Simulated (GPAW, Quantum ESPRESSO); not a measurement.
# Near-edge structure at the Mn K edge of MnSe (F-43m)

Aim: the near-edge shape at the Mn K edge of MnSe (F-43m), and what the core hole does to it.

Calculated with Quantum ESPRESSO 7.5; X-ray absorption near-edge structure, plane-wave PAW LDA, one-electron final states by a Lanczos continued fraction.

The database entry behind the starting cell is an old determination (1938), so it need not match the best structure at ambient conditions.

## 1. The starting structure

The structure is cubic, space group F-43m (No. 216). Conventional cell: a = 5.820 Å, b = 5.820 Å, c = 5.820 Å, α = 90.00°, β = 90.00°, γ = 90.00°. Nearest to Se lie 4 Mn at 2.52 Å. Mn has 4 Se at 2.52 Å nearest. Farther neighbours and most contacts between anions are not listed.

As a file:

```cif
data_structure
_symmetry_space_group_name_H-M 'F-43m'
_symmetry_Int_Tables_number 216
_cell_length_a 5.8200
_cell_length_b 5.8200
_cell_length_c 5.8200
_cell_angle_alpha 90.000
_cell_angle_beta 90.000
_cell_angle_gamma 90.000
_cell_volume 197.14
loop_
_atom_site_label
_atom_site_type_symbol
_atom_site_symmetry_multiplicity
_atom_site_Wyckoff_symbol
_atom_site_fract_x
_atom_site_fract_y
_atom_site_fract_z
_atom_site_occupancy
Se1 Se 4 c 0.25000 0.25000 0.25000 1
Mn1 Mn 4 a 0.00000 0.00000 0.00000 1
```

## 2. The field without a hole

The ground state comes first: it tells whether the system has a gap, which decides how the excited electron is treated.

Contents of scf.in:

```
&control
   calculation='scf', prefix='x', pseudo_dir='../pp', outdir='tmp', tprnfor=.true.
/
&system
   ibrav=0, nat=2, ntyp=2, nbnd=13
   ecutwfc=57, ecutrho=370
   occupations='smearing', smearing='mv', degauss=0.015
   nspin=2
   starting_magnetization(2)=0.57
/
&electrons
   conv_thr=2.0e-08, electron_maxstep=120
   mixing_beta=0.3, mixing_mode='local-TF'
/
ATOMIC_SPECIES
Se 1.0 Se.lda-n-kjpaw.UPF
Mn3 1.0 Mn.lda-nx-kjpaw.UPF
CELL_PARAMETERS angstrom
  0.00000000 2.91000000 2.91000000
  2.91000000 0.00000000 2.91000000
  2.91000000 2.91000000 0.00000000
ATOMIC_POSITIONS crystal
Se   0.75000000 0.75000000 0.75000000
Mn3  0.00000000 0.00000000 0.00000000
K_POINTS automatic
8 8 8 0 0 0
```

Contents of Se.lda-n-kjpaw.ld1.in:

```
&input
   title='Se', zed=34., rel=1, iswitch=3, dft='PZ',
   config='[Ar] 4s2 4p4 3d10 4d-1'
/
&inputp
   file_pseudopw='Se.lda-n-kjpaw.UPF', author='',
   lpaw=.true.,
   pseudotype=3,
   lloc=2,
   which_augfun='PSQ',
   rmatch_augfun_nc=.true.,
   nlcc=.true.,
   new_core_ps=.true.,
   rcore=1.8,
   tm=.true.,
   lgipaw_reconstruction=.true., use_paw_as_gipaw=.true.
/
5
4S  1  0  2.00  0.00  1.50  1.90  0.0
4S  1  0  0.00  0.30  1.50  1.90  0.0
4P  2  1  4.00  0.00  1.50  1.90  0.0
4P  2  1  0.00  0.30  1.50  1.90  0.0
4D  3  2 -2.00  0.50  1.90  1.90  0.0
```

Contents of Mn.lda-nx-kjpaw.ld1.in:

```
&input
   title='Mn', zed=25., rel=1, iswitch=3, dft='PZ',
   config='[Ar] 4s2 4p0 3d5'
/
&inputp
   file_pseudopw='Mn.lda-nx-kjpaw.UPF', author='',
   lpaw=.true.,
   pseudotype=3,
   lloc=-1,
   rcloc=2.1,
   which_augfun='PSQ',
   rmatch_augfun_nc=.true.,
   nlcc=.true.,
   new_core_ps=.true.,
   rcore=1.3,
   tm=.true.,
   lgipaw_reconstruction=.true., use_paw_as_gipaw=.true.
/
6
4S  1  0  2.00  0.00  1.70  2.30  0.0
4S  1  0  0.00  4.00  1.70  2.30  0.0
4P  2  1  0.00  0.00  1.70  2.30  0.0
4P  2  1  0.00  4.00  1.70  2.30  0.0
3D  3  2  5.00  0.00  1.30  1.90  0.0
3D  3  2  0.00  0.30  1.30  1.90  0.0
```

On the command line:

```console
$ OMP_NUM_THREADS=1 mpirun --oversubscribe --bind-to none -np 4 pw.x -nk 4 -in scf.in > scf.out
```

The log of the run:

```text
     [... banner and references ...]
using ibrav=0 with symmetry is DISCOURAGED, use correct ibrav instead

     G-vector sticks info
     --------------------

     Using Slab Decomposition

     bravais-lattice index     =            0
     lattice parameter (alat)  =       7.7769  a.u.
     unit-cell volume          =     332.5872 (a.u.)^3
     number of atoms/cell      =            2
     number of atomic types    =            2
     number of electrons       =        13.00
     number of Kohn-Sham states=           13
     kinetic-energy cutoff     =      57.0000  Ry
     charge density cutoff     =     370.0000  Ry
     scf convergence threshold =      2.0E-08
     mixing beta               =       0.3000
     number of iterations used =            8  local-TF  mixing
     Exchange-correlation= SLA  PZ   NOGX NOGC
                           (   1   1   0   0   0   0   0)

     celldm(1)=   7.776906  celldm(2)=   0.000000  celldm(3)=   0.000000
     celldm(4)=   0.000000  celldm(5)=   0.000000  celldm(6)=   0.000000

     crystal axes: (cart. coord. in units of alat)
               a(1) = (   0.000000   0.707107   0.707107 )
               a(2) = (   0.707107   0.000000   0.707107 )
               a(3) = (   0.707107   0.707107   0.000000 )

     reciprocal axes: (cart. coord. in units 2 pi/alat)
               b(1) = ( -0.707107  0.707107  0.707107 )
               b(2) = (  0.707107 -0.707107  0.707107 )
               b(3) = (  0.707107  0.707107 -0.707107 )

     PseudoPot. #1 for Se:     Pseudo is Projector augmented-wave + core cor, Zval =  6.0

     PseudoPot. #2 for Mn:     Pseudo is Projector augmented-wave + core cor, Zval =  7.0

     atomic species   valence    mass     pseudopotential
     Se                6.00     1.00000     Se( 1.00)
     Mn3               7.00     1.00000     Mn( 1.00)

     Starting magnetic structure
     atomic species   magnetization
     Se              0.000
     Mn3             0.570

     24 Sym. Ops. (no inversion) found

   Cartesian axes

     site n.     atom                  positions (alat units)
         1        Se     tau(   1) = (   1.0606602   1.0606602   1.0606602  )
         2        Mn3    tau(   2) = (   0.0000000   0.0000000   0.0000000  )

     number of k points=    29  Marzari-Vanderbilt smearing, width (Ry)=  0.0150
                       cart. coord. in units 2pi/alat
        k(    1) = (   0.0000000   0.0000000   0.0000000), wk =   0.0019531
        k(    2) = (   0.0883883   0.0883883  -0.0883883), wk =   0.0156250
        k(    3) = (   0.1767767   0.1767767  -0.1767767), wk =   0.0156250
        k(    4) = (   0.2651650   0.2651650  -0.2651650), wk =   0.0156250
        k(    5) = (  -0.3535534  -0.3535534   0.3535534), wk =   0.0078125
[...]
k(   27) = (   0.0000000  -0.3535534   0.5303301), wk =   0.0468750
        k(   28) = (  -0.7071068   0.1767767  -0.0000000), wk =   0.0234375
        k(   29) = (  -0.7071068   0.3535534   0.0000000), wk =   0.0117188

     Dense  grid:    39957 G-vectors     FFT dimensions: (  48,  48,  48)

     Smooth grid:    19339 G-vectors     FFT dimensions: (  40,  40,  40)

     Generating pointlists ...
     new r_m :   0.2526 (alat units)  1.9645 (a.u.) for type    1
     new r_m :   0.2526 (alat units)  1.9645 (a.u.) for type    2

     Initial potential from superposition of free atoms

     starting charge      12.9995, renormalised to      13.0000
     Starting wfcs are   13 randomized atomic wfcs
     Checking if some PAW data can be deallocated...

     per-process dynamical memory:    45.0 Mb

     Self-consistent Calculation

     iteration #  1     ecut=    57.00 Ry     beta= 0.30
     Davidson diagonalization with overlap
     ethr =  1.00E-02,  avg # of iterations =  4.3

     Threshold (ethr) on eigenvalues was too large:
     Diagonalizing with lowered threshold

[...]
k = 0.2652 0.0884-0.0884 (  2427 PWs)   bands (ev):

[...]
k = 0.3536 0.1768-0.1768 (  2427 PWs)   bands (ev):

[...]
k =-0.2652-0.4419 0.4419 (  2418 PWs)   bands (ev):

[...]
k =-0.1768-0.3536 0.3536 (  2420 PWs)   bands (ev):

[...]
k =-0.0884-0.2652 0.2652 (  2429 PWs)   bands (ev):

[...]
k = 0.0000-0.1768 0.1768 (  2437 PWs)   bands (ev):

[...]
k = 0.3536 0.0000 0.0000 (  2429 PWs)   bands (ev):

[...]
k =-0.1768-0.5303 0.5303 (  2408 PWs)   bands (ev):

[...]
k = 0.0000-0.3536 0.3536 (  2421 PWs)   bands (ev):

[...]
k = 0.5303-0.0000 0.0000 (  2413 PWs)   bands (ev):

[...]
k = 0.0000-0.5303 0.5303 (  2418 PWs)   bands (ev):

[...]
k =-0.7071 0.0000 0.0000 (  2450 PWs)   bands (ev):

[...]
k = 0.3536 0.1768 0.0000 (  2428 PWs)   bands (ev):

[...]
k = 0.0000-0.3536 0.5303 (  2415 PWs)   bands (ev):

[...]
k =-0.7071 0.1768-0.0000 (  2410 PWs)   bands (ev):

[...]
k =-0.7071 0.3536 0.0000 (  2400 PWs)   bands (ev):

[...]
------ SPIN DOWN ----------

          k = 0.0000 0.0000 0.0000 (  2421 PWs)   bands (ev):

[...]
k = 0.1768 0.0000 0.0000 (  2421 PWs)   bands (ev):

[...]
k = 0.2652 0.0884-0.0884 (  2427 PWs)   bands (ev):

[...]
k = 0.3536 0.1768-0.1768 (  2427 PWs)   bands (ev):

[...]
k = 0.0000-0.1768 0.1768 (  2437 PWs)   bands (ev):

[...]
k = 0.3536 0.0000 0.0000 (  2429 PWs)   bands (ev):

[...]
k = 0.4419 0.0884-0.0884 (  2411 PWs)   bands (ev):

[...]
k = 0.0000-0.3536 0.3536 (  2421 PWs)   bands (ev):

[...]
k = 0.5303-0.0000 0.0000 (  2413 PWs)   bands (ev):

[...]
k = 0.0000-0.5303 0.5303 (  2418 PWs)   bands (ev):

[...]
k =-0.7071 0.0000 0.0000 (  2450 PWs)   bands (ev):

[...]
k = 0.3536 0.1768 0.0000 (  2428 PWs)   bands (ev):

[...]
k =-0.1768-0.3536 0.5303 (  2406 PWs)   bands (ev):

[...]
k =-0.1768-0.5303 0.7071 (  2415 PWs)   bands (ev):

[...]
k =-0.0884-0.4419 0.6187 (  2411 PWs)   bands (ev):

[...]
k = 0.0000-0.3536 0.5303 (  2415 PWs)   bands (ev):

    -7.6322   1.0684   1.4621   2.4039   5.4453   5.8153   6.2034   6.5667
     7.0614  10.9293  11.4843  12.4485  14.2120

          k =-0.7071 0.1768-0.0000 (  2410 PWs)   bands (ev):

    -7.5763   0.7158   2.0040   2.2929   5.2241   5.8235   6.2084   6.4485
     6.7449   9.9686  11.1705  14.3268  14.4248

          k =-0.7071 0.3536 0.0000 (  2400 PWs)   bands (ev):

    -7.5746   1.1954   1.3746   2.2170   5.2329   5.7723   6.2032   6.4856
     6.9539  11.1561  12.1908  12.4412  13.0455

     the Fermi energy is     5.3145 ev

!    total energy              =    -302.96355913 Ry
     total all-electron energy =     -7166.904727 Ry
     estimated scf accuracy    <          1.5E-09 Ry
     smearing contrib. (-TS)   =      -0.00045369 Ry
     internal energy E=F+TS    =    -302.96310545 Ry

     The total energy is F=E-TS. E is the sum of the following terms:
     one-electron contribution =      -3.40150768 Ry
     hartree contribution      =      11.79989491 Ry
     xc contribution           =     -32.47105695 Ry
     ewald contribution        =     -41.55913209 Ry
     one-center paw contrib.   =    -237.33130364 Ry

     total magnetization       =     4.75 Bohr mag/cell
     absolute magnetization    =     4.75 Bohr mag/cell

     convergence has been achieved in  12 iterations

     Forces acting on atoms (cartesian axes, Ry/au):

     atom    1 type  1   force =    -0.00000000   -0.00000000    0.00000000
     atom    2 type  2   force =    -0.00000000   -0.00000000    0.00000000

     Total force =     0.000000     Total SCF correction =     0.000000

     XML data file, charge density, pseudopotentials, collected wavefunctions

=------------------------------------------------------------------------------=
   JOB DONE.
=------------------------------------------------------------------------------=
```

Wall time 14 s (4 MPI ranks of Arm Neoverse V1, shared host); peak memory 0.1 GiB; 55 s of CPU time.

Absorbing atoms carry a label of their own (element plus a letter or digit), as the spectrum program needs them as separate species.

The mesh shows no gap, so the system is treated as a metal and the core electron is put at the Fermi level (neutral cell).

Site moments (μB): 0.09, 4.07.

## 3. Spectrum without a core hole, Mn atom 2

This cheap baseline ignores the attraction of the hole: it shows the absorber's empty states as they are in the ground state.

The absorber has 4 Se at 2.52 Å (tetrahedral, site symmetry -43m).

Contents of xspectra.in:

```
&input_xspectra
   calculation='xanes_dipole', edge='K'
   prefix='x', outdir='tmp', xiabs=2, xe0=5.3145
   xonly_plot=.false., x_save_file='xanes.sav'
   xniter=3000, xcheck_conv=20, xerror=0.005
   xcoordcrys=.false., xepsilon(1)=1, xepsilon(2)=0, xepsilon(3)=0
/
&plot
   xnepoint=285, xemin=-10, xemax=45, terminator=.true., cut_occ_states=.true.
   xgamma=0.58
/
&pseudos
   filecore='../Mn.wfc'
/
&cut_occ
   cut_desmooth=0.1, cut_stepl=0.05, cut_stepu=0.05, cut_ierror=1e-5
/
7 7 7 0 0 0
```

On the command line:

```console
$ OMP_NUM_THREADS=1 mpirun --oversubscribe --bind-to none -np 4 xspectra.x -nk 4 -in xspectra.in > xspectra.out
```

The log of the run:

```text
     [... banner and references ...]
Reading input_file

     calculation: xanes_dipole

     xepsilon  [cartesian coordinates]:   1.000000   0.000000   0.000000

     xonly_plot: FALSE
        => complete calculation: Lanczos + spectrum plot

     filecore (core-wavefunction file): ../Mn.wfc

     main plot parameters:
        cut_occ_states: TRUE
        gamma_mode:  constant
        -> using xgamma [eV]:  0.58
        xemin [eV]: -10.00
        xemax [eV]:  45.00
        xnepoint:  285
        xe0 [eV]:   5.314500 (energy zero read in input file)

[...]
Results of STEP 1 successfully written in x_save_file
     x_save_file name:
     ->  xanes.sav
     x_save_file version:  2

     ... End STEP 1 ...

     ... Begin STEP 2 ...

     The spectrum is calculated using the following parameters:
        xe0 [eV]:    5.3145
        the occupied states are elimintate from the spectrum
        xemin [eV]: -10.00
        xemax [eV]:  45.00
        xnepoint:  285
        constant broadening parameter [eV]:    0.580
        Core level energy [eV]:  -6539.
         (from electron binding energy of neutral atoms in X-ray data booklet)

     Cross-section successfully written in xanes.dat

     ... End STEP 2 ...

                                END JOB XSpectra
```

It took 73 s on 4 MPI ranks; peak memory 0.11 GiB.

The Mn K spectrum, Mn atom 2, no core hole (energy from the energy zero of the input (xe0, at the border of filled and empty states); intensity scaled to a mean of 1 over the first 20 eV; the points at xe0, where the cut of filled states can leave a spike, are interpolated):

```csv
E (eV),intensity
-2.0,0.04
-1.5,0.05
-1.0,0.06
-0.5,0.08
0.0,0.12
0.5,0.16
1.0,0.21
1.5,0.27
2.0,0.30
2.5,0.31
3.0,0.38
3.5,0.46
4.0,0.53
4.5,0.63
5.0,0.73
5.5,0.89
6.0,1.17
6.5,1.40
7.0,1.42
7.5,1.33
8.0,1.17
8.5,1.02
9.0,1.00
9.5,1.12
10.0,1.21
10.5,1.20
11.0,1.13
11.5,1.05
12.0,1.04
12.5,1.04
13.0,1.07
13.5,1.29
14.0,1.57
14.5,1.63
15.0,1.48
15.5,1.26
16.0,1.11
16.5,1.12
17.0,1.29
17.5,1.52
18.0,1.53
18.5,1.35
19.0,1.09
19.5,1.00
20.0,1.05
20.5,1.20
21.0,1.27
21.5,1.30
22.0,1.18
22.5,1.09
23.0,1.10
23.5,1.14
24.0,1.15
24.5,1.13
25.0,1.19
25.5,1.17
26.0,1.16
26.5,1.14
27.0,1.16
27.5,1.22
28.0,1.24
28.5,1.24
29.0,1.26
29.5,1.29
30.0,1.31
30.5,1.30
31.0,1.21
31.5,1.11
32.0,1.05
```

Main maxima below 30 eV (height): 6.8 eV (1.43), 10.1 eV (1.23), 14.4 eV (1.64), 17.7 eV (1.55), 21.4 eV (1.31) and 25.1 eV (1.20). A K edge sees empty p states, which here mix into the lowest empty bands, so that weight starts at the zero.

## 4. Another broadening

The final state's lifetime shortens with energy, so measured features broaden above the edge; the saved Lanczos coefficients are redrawn with a width that grows.

Contents of xspectra_plot.in:

```
&input_xspectra
   calculation='xanes_dipole', edge='K'
   prefix='x', outdir='tmp', xiabs=2, xe0=5.3145
   xonly_plot=.true., x_save_file='xanes.sav'
   xniter=3000, xcheck_conv=20, xerror=0.005
   xcoordcrys=.false., xepsilon(1)=1, xepsilon(2)=0, xepsilon(3)=0
/
&plot
   xnepoint=285, xemin=-10, xemax=45, terminator=.true., cut_occ_states=.true.
   gamma_mode='variable', gamma_energy(1)=4, gamma_energy(2)=25, gamma_value(1)=0.58, gamma_value(2)=4
/
&pseudos
   filecore='../Mn.wfc'
/
&cut_occ
   cut_desmooth=0.1, cut_stepl=0.05, cut_stepu=0.05, cut_ierror=1e-5
/
7 7 7 0 0 0
```

On the command line:

```console
$ OMP_NUM_THREADS=1 xspectra.x -in xspectra_plot.in > xspectra_plot.out
```

The log of the run:

```text
     [... banner and references ...]
Reading input_file
     -------------------------------------------------------------------------

     calculation: xanes_dipole

     xonly_plot: TRUE
        => only the spectrum plot

     main plot parameters:
        cut_occ_states: TRUE
        gamma_mode:  variable
        -> first, constant up to point ( 4.00, 0.58) [eV]
        -> then, linear up to point (25.00, 4.00) [eV]
        -> finally, constant up to xemax
        xemin [eV]: -10.00
        xemax [eV]:  45.00
        xnepoint:  285
[...]
xemin [eV]: -10.00
        xemax [eV]:  45.00
        xnepoint:  285
        energy-dependent broadening parameter:
         -> first, constant up to point ( 4.00, 0.58) [eV]
         -> then, linear up to point (25.00, 4.00) [eV]
         -> finally, constant up to xemax
        Core level energy [eV]:  -6539.
         (from electron binding energy of neutral atoms in X-ray data booklet)

     Cross-section successfully written in xanes.dat

     -------------------------------------------------------------------------
                                END JOB XSpectra
     -------------------------------------------------------------------------
[key lines of the parts left out:]
Fermi level [eV]:   5.6783
```

The job ended after 5.8 s (1 MPI rank; peak memory 0.1 GiB).

With a Lorentzian half width 0.58 eV up to 4 eV, rising linearly to 4 eV at 25 eV, the maxima are 6.8 eV (1.31) and 14.6 eV (1.29).

## 5. Supercell without a hole, the energy reference

The photon energy needs a difference of total energies, so the cell and mesh of the coming hole run are first run without a hole.

Contents of scf.in:

```
&control
   calculation='scf', prefix='x', pseudo_dir='../pp', outdir='tmp', tprnfor=.true.
/
&system
   ibrav=0, nat=8, ntyp=2, nbnd=40
   ecutwfc=57, ecutrho=370
   occupations='smearing', smearing='mv', degauss=0.015
   nspin=2
   starting_magnetization(2)=0.57
/
&electrons
   conv_thr=8.0e-08, electron_maxstep=120
   mixing_beta=0.3, mixing_mode='local-TF'
/
ATOMIC_SPECIES
Se 1.0 Se.lda-n-kjpaw.UPF
Mn 1.0 Mn.lda-nx-kjpaw.UPF
CELL_PARAMETERS angstrom
  0.00000000 0.00000000 5.82000000
  5.82000000 0.00000000 0.00000000
  0.00000000 5.82000000 0.00000000
ATOMIC_POSITIONS crystal
Se   0.75000000 0.75000000 0.75000000
Se   0.75000000 0.25000000 0.25000000
Se   0.25000000 0.25000000 0.75000000
Se   0.25000000 0.75000000 0.25000000
Mn   0.00000000 0.00000000 0.00000000
Mn   0.00000000 0.50000000 0.50000000
Mn   0.50000000 0.50000000 0.00000000
Mn   0.50000000 0.00000000 0.50000000
K_POINTS automatic
5 5 5 0 0 0
```

On the command line:

```console
$ OMP_NUM_THREADS=1 mpirun --oversubscribe --bind-to none -np 4 pw.x -nk 4 -in scf.in > scf.out
```

The log of the run:

```text
     [... banner and references ...]
[banner, memory and clock lines left out]
Found identity + (  0.0000  0.5000  0.5000) symmetry
     This is a supercell, fractional translations are disabled
     using ibrav=0 with symmetry is DISCOURAGED, use correct ibrav instead

     G-vector sticks info

     bravais-lattice index     =            0
     lattice parameter (alat)  =      10.9982  a.u.
[...]
atom    3 type  1   force =    -0.00000267    0.00000267   -0.00000267
[...]
atom    7 type  2   force =     0.00000000    0.00000000    0.00000000
     atom    8 type  2   force =     0.00000000    0.00000000    0.00000000

     Total force =     0.000009     Total SCF correction =     0.000008
     SCF correction compared to forces is large: reduce conv_thr to get better values

     XML data file, charge density, pseudopotentials, collected wavefunctions
[key lines of the parts left out:]
!    total energy              =   -1211.85357367 Ry
total magnetization       =    18.93 Bohr mag/cell
the Fermi energy is     5.3192 ev
convergence has been achieved in  12 iterations
```

Wall time 64 s (4 MPI ranks); peak memory 0.36 GiB; 4.3 min of CPU time.

Reference energy: -390042.816 eV with the cores included.

(Continued in part 2 of 3.)

[Banner, clock and machine lines of the logs are left out without a mark of their own.]

[Logs are printed without paths, hosts, clocks, repeated set-up lines and the standing remarks that a program may print on its own settings, such as how far it seeks lower states.]

[Hosts, paths, dates, database ids (printed as entryN), source tags and the programs' standing remarks are cut or masked in the printed files.]

[Lists of maxima count a maximum above −3 eV only where it reaches 4 % of the highest in the window and stands out from its surroundings by 2 % of it (1.5 % where it reaches 55 %); shoulders and weaker maxima are passed over, and of the rest the first, up to two pre-edge ones and the few strongest are named.]
